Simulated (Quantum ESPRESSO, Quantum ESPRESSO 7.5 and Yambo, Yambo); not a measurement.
**MoSe2 (P6_3/mmc): Bethe-Salpeter spectra with Yambo**

Wanted: excitons and ε₂ of MoSe2 (P6_3/mmc), with cost.

Main program and level: Quantum ESPRESSO 7.5 and Yambo 5.3.0; PBE and many-body steps on it, plane waves.

The database entry behind the starting cell has ideal inner coordinates that were not refined, so it need not match the best structure at ambient conditions.

## (1) Set-up

Symmetry: P6_3/mmc, No. 194, hexagonal system. Conventional cell: a = 3.288 Å, b = 3.288 Å, c = 12.900 Å, α = 90.00°, β = 90.00°, γ = 120.00°. Nearest to Mo lie 6 Se at 2.53 Å. Se has 3 Mo at 2.53 Å nearest. Farther neighbours and most contacts between anions are not listed.

Geometry: measured (diffraction); atoms relaxed with PBE. The runs that relaxed it are not among those shown.

## (2) Empty states on the mesh, 3×3×1 mesh, 158 bands

This step: Quantum ESPRESSO 7.5; DFT, PBE, plane waves, norm-conserving pseudopotentials.

The sums over transitions need many empty states on a uniform mesh; this step solves for them.

Input file pw.in:

```
&control
  calculation = 'nscf'
  prefix = 'x'
  outdir = 'o'
  pseudo_dir = 'pseudo'
/
&system
  ibrav = 0
  nat = 6
  ntyp = 2
  ecutwfc = 104.0
  nbnd = 158
  force_symmorphic = .true.
/
&electrons
  conv_thr = 1e-9
  electron_maxstep = 80
  diago_full_acc = .true.
  diago_thr_init = 5e-6
/
ATOMIC_SPECIES
  Mo 95.95 Mo.upf
  Se 78.971 Se.upf
CELL_PARAMETERS angstrom
  3.2880000000 0.0000000000 0.0000000000
  -1.6440000000 2.8474915276 0.0000000000
  0.0000000000 0.0000000000 12.9000000000
ATOMIC_POSITIONS crystal
  Mo 0.3333333333 0.6666666667 0.2500000000
  Mo 0.6666666667 0.3333333333 0.7500000000
  Se 0.3333333333 0.6666666667 0.6202353616
  Se 0.6666666667 0.3333333333 0.1202353616
  Se 0.3333333333 0.6666666667 0.8797646383
  Se 0.6666666667 0.3333333333 0.3797646384
K_POINTS automatic
  3 3 1 0 0 0
```

Command:

```console
> OMP_NUM_THREADS=1 mpirun -n 8 pw.x -nk 4 -in pw.in > pw.out
```

What it wrote:

```text
Program PWSCF v.7.5 starts

     This program is part of the open-source Quantum ESPRESSO suite
     for quantum simulation of materials; please cite
         "P. Giannozzi et al., J. Phys.:Condens. Matter 21 395502 (2009);
         "P. Giannozzi et al., J. Phys.:Condens. Matter 29 465901 (2017);
         "P. Giannozzi et al., J. Chem. Phys. 152 154105 (2020);
     in publications or presentations arising from this work. More details at

     Atomic positions and unit cell read from directory:
     o/x.save/

     Message from routine setup:
[...]
-134.0470-134.0470-134.0470-134.0470-133.9988-133.9988-133.9988-133.9988
[...]
20.2462  20.8327  23.2978  23.2978  23.3542  24.3330  24.3330  24.8719
     [... 8 further rows ...]
    49.5867  49.7268  50.3399  50.3399  51.2833  51.2833  51.5557  51.5557
    51.7128  51.8626  51.8627  52.9155  53.7431  53.9632

     highest occupied, lowest unoccupied level (ev):    13.5667   14.7506

     XML data file, pseudopotentials, collected wavefunctions

=------------------------------------------------------------------------------=
   JOB DONE.
=------------------------------------------------------------------------------=
```

Elapsed: 16 s, on 8 MPI ranks of Arm Neoverse V2, shared host; peak memory 1.1 GiB.

Numbers from this step:

```
gap                                                           : 1.184 eV
k of the valence top                                          : 0, 0, 0
k of the conduction bottom                                    : 0.3333, 0.3333, 0
least direct gap                                              : 1.442 eV
k points computed                                             : 3
lowest point of the top converged band, above the valence top : 40.40 eV
```

On this mesh the gap is 1.184 eV.

The density comes from a self-consistent run that is not shown.

## (3) Conversion and set-up

This step: Yambo 5.3.0; conversion and set-up on PBE, plane waves, norm-conserving pseudopotentials.

The states are converted to the many-body program's format and the q mesh is built.

Command:

```console
> (cd o/x.save; p2y > p2y.log; mv SAVE ../..); yambo > setup.log
```

What it wrote:

```text
 Yambo, version 5.3.0

 [02] CORE Variables Setup
 =========================

  [02.01] Unit cells
  ==================

  Cell kind             :  HCP
  Atoms in the cell     :  Mo  Se
  number of Mo atoms    :  2
  number of Se atoms    :   4

  List of atomic masses
  Mass of Mo    :  95.95000
  Mass of Se    :  78.97100

  List of atomic coordinates    : [cc]
  Mo1       : -0.31067E-09   3.5873       6.0944      order 1
  Mo2       :   3.10671   1.79366  18.28310  order 2
  Se1       : -0.31067E-09   3.5873       15.120      order 3
[...]
0.000000  0.000000  0.000000  0.000000  0.000000  0.000000  0.000000  0.000000

 [03] Transferred momenta grid and indexing
 ==========================================

 IBZ Q-points                                      :  3
 BZ  Q-points                                      :   9

 K/Q-points units:
 rlu = crystal or reduced units; cc = cartesian coordinates; iku = interal k-units

 Q [1]          [rlu]:  0.000000  0.000000  0.000000
 Q [2]          [rlu]: -0.83903E-17  0.33333       0.0000
 Q [3]          [rlu]:  0.333333  0.333333  0.000000

  [03.01] X indexes
  =================

   [03.01.01] Sigma indexes
   ========================

 [06] Game Over & Game summary
```

## (4) Screening and self-energy, 3×3×1 mesh, 158 bands, screening to 95.2 eV

G0W0 replaces the xc potential by the self-energy, built once from these orbitals. Only a window of levels is corrected, while the sums run over the empty bands that the input names.

This step: G0W0 on PBE, plane waves, norm-conserving pseudopotentials.

Input file gw1.in:

```
HF_and_locXC
gw0
dyson
ppa
em1d
rim_cut
RandQpts= 1000000
RandGvec= 1 RL
EXXRLvcs= 104 Ry
VXCRLvcs= 416 Ry
Chimod= "HARTREE"
% BndsRnXp
 1 | 158 |
%
NGsBlkXp= 7 Ry
% LongDrXp
 1 | 1 | 1 |
%
% GbndRnge
 1 | 158 |
%
DysSolver= "n"
ExtendOut
PPAPntXp= 27.21138 eV
% QPkrange
 1 | 1 | 61 | 64 |
 3 | 3 | 61 | 64 |
%
```

Command:

```console
> OMP_NUM_THREADS=2 mpirun -n 4 yambo -F gw1.in -J gw1 -C gw1 > gw1.log
```

What it wrote:

```text
 Yambo, version 5.3.0

 [02] CORE Variables Setup
 =========================

  [... cell, symmetries and grids as in the set-up ...]

  [02.05] Energies & Occupations
  ==============================

  [X] === General ===
  [X] Electronic Temperature                        :  0.000000  0.000000 [eV K]
  [X] Bosonic    Temperature                        :  0.000000  0.000000 [eV K]
  [X] Finite Temperature mode                       : no
  [X] El. density                                   :  0.10267E+25 [cm-3]
[...]
QP @ state[ 1 ] b range                          :   61   64
   QP @ state[ 2 ] K range                          :  3  3
   QP @ state[ 2 ] b range                          :   61   64
   GF energies kind                                 : Perdew, Burke & Ernzerhof(X)+Perdew, Burke & Ernzerhof(C)
   GF WF`s kind                                     : Perdew, Burke & Ernzerhof(X)+Perdew, Burke & Ernzerhof(C)
   Xs energies kind                                 : Perdew, Burke & Ernzerhof(X)+Perdew, Burke & Ernzerhof(C)
   Xs WF`s kind                                     : Perdew, Burke & Ernzerhof(X)+Perdew, Burke & Ernzerhof(C)

 [11] Game Over & Game summary
```

Hardware: 4 MPI ranks.

Numbers from this step:

- G0W0 gap on the points computed: 1.734 eV
- starting gap on the mesh: 1.184 eV
- k of the valence top: 0, 0, 0
- k of the conduction bottom: 0.3333, 0.3333, 0
- least direct G0W0 gap on the computed points: 1.990 eV

The gap on the mesh goes from 1.18 eV to 1.73 eV, a correction of +0.55 eV.

The gap opens by 0.550 eV; the next steps shift the empty bands rigidly by 0.548 eV. The exciton steps add spin-orbit coupling, which this shift does not hold.

## (5) Empty states on the mesh, 3×3×1 mesh, 180 bands

This step: Quantum ESPRESSO 7.5; DFT, PBE with spin-orbit coupling, plane waves, norm-conserving pseudopotentials.

pw.in: that of step 2 with these lines changed.

```diff
@@ -11,4 +11,6 @@
   ecutwfc = 104.0
-  nbnd = 158
+  nbnd = 180
   force_symmorphic = .true.
+  noncolin = .true.
+  lspinorb = .true.
 /
```

Command:

```console
> OMP_NUM_THREADS=1 mpirun -n 8 pw.x -nk 4 -in pw.in > pw.out
```

What it wrote:

```text
[banner, memory and clock lines left out]
Program PWSCF v.7.5 starts

     Atomic positions and unit cell read from directory:
     o/x.save/

     Message from routine setup:
     using ibrav=0 with symmetry is DISCOURAGED, use correct ibrav instead

     Message from routine divide_et_impera:
     suboptimal parallelization: some nodes have no k-points

     bravais-lattice index     =            0
     lattice parameter (alat)  =       6.2134  a.u.
     unit-cell volume          =     815.0431 (a.u.)^3
     number of atoms/cell      =            6
[...]
28.9529  28.9529  29.0961  29.0962

          k = 0.3333 0.5774 0.0000 ( 14634 PWs)   bands (ev):

[...]
-132.0781-132.0781-132.0781-132.0781-132.0781-132.0781-132.0781-132.0781
  -132.0461-132.0461-132.0461-132.0461-132.0460-132.0460-132.0460-132.0460
[...]
-33.7982 -33.7982 -33.7974 -33.7974 -23.4182 -23.4182 -23.4005 -23.4005
     [... 11 further rows ...]
    26.9191  26.9192  27.0231  27.0231  27.2471  27.2471  28.2646  28.2646
    29.1356  29.1356  29.9016  29.9017

     highest occupied, lowest unoccupied level (ev):    13.5878   14.7466

     XML data file, pseudopotentials, collected wavefunctions
```

Wall time 30 s (8 MPI ranks); peak memory 2 GiB.

Numbers from this step:

* gap: 1.159 eV
* k of the valence top: 0, 0, 0
* k of the conduction bottom: 0.3333, 0.3333, 0
* least direct gap: 1.394 eV
* k points computed: 3
* lowest point of the top converged band, above the valence top: 15.39 eV

On this mesh the gap is 1.159 eV.

The density comes from a self-consistent run that is not shown, made with spin-orbit coupling and fully relativistic files.

## (6) Conversion and set-up

This step: Yambo 5.3.0; conversion and set-up on PBE with spin-orbit coupling, plane waves, norm-conserving pseudopotentials.

Command:

```console
> (cd o/x.save; p2y > p2y.log; mv SAVE ../..); yambo > setup.log
```

What it wrote:

```text
 Yambo, version 5.3.0

 [02] CORE Variables Setup
 =========================

  [02.01] Unit cells
  ==================

  Cell kind             :  HCP
  Atoms in the cell     :  Mo  Se
  number of Mo atoms    :  2
  number of Se atoms    :   4

  List of atomic masses
  Mass of Mo    :  95.95000
  Mass of Se    :  78.97100

  List of atomic coordinates    : [cc]
  Mo1       : -0.31067E-09   3.5873       6.0944      order 1
  Mo2       :   3.10671   1.79366  18.28310  order 2
  Se1       : -0.31067E-09   3.5873       15.120      order 3
[...]
0.000000  0.000000  0.000000  0.000000

 [03] Transferred momenta grid and indexing
 ==========================================

 IBZ Q-points                                      :  3
 BZ  Q-points                                      :   9

 K/Q-points units:
 rlu = crystal or reduced units; cc = cartesian coordinates; iku = interal k-units

 Q [1]          [rlu]:  0.000000  0.000000  0.000000
 Q [2]          [rlu]: -0.83903E-17  0.33333       0.0000
 Q [3]          [rlu]:  0.333333  0.333333  0.000000

  [03.01] X indexes
  =================

   [03.01.01] Sigma indexes
   ========================

 [06] Game Over & Game summary
```

(Part 1 of 2 ends here.)

[Paths, hosts, dates, memory and timing lines, banners, echoed tables and standing remarks are left out of the program output.]

[Logs are printed without paths, hosts, clocks, repeated set-up lines and the standing remarks that a program may print on its own settings, such as how far it seeks lower states.]

[Runs of the session that timed out or met a known fault of the program may be left out.]

[Hosts, paths, dates, database ids (printed as entryN), source tags and the programs' standing remarks are cut or masked in the printed files.]
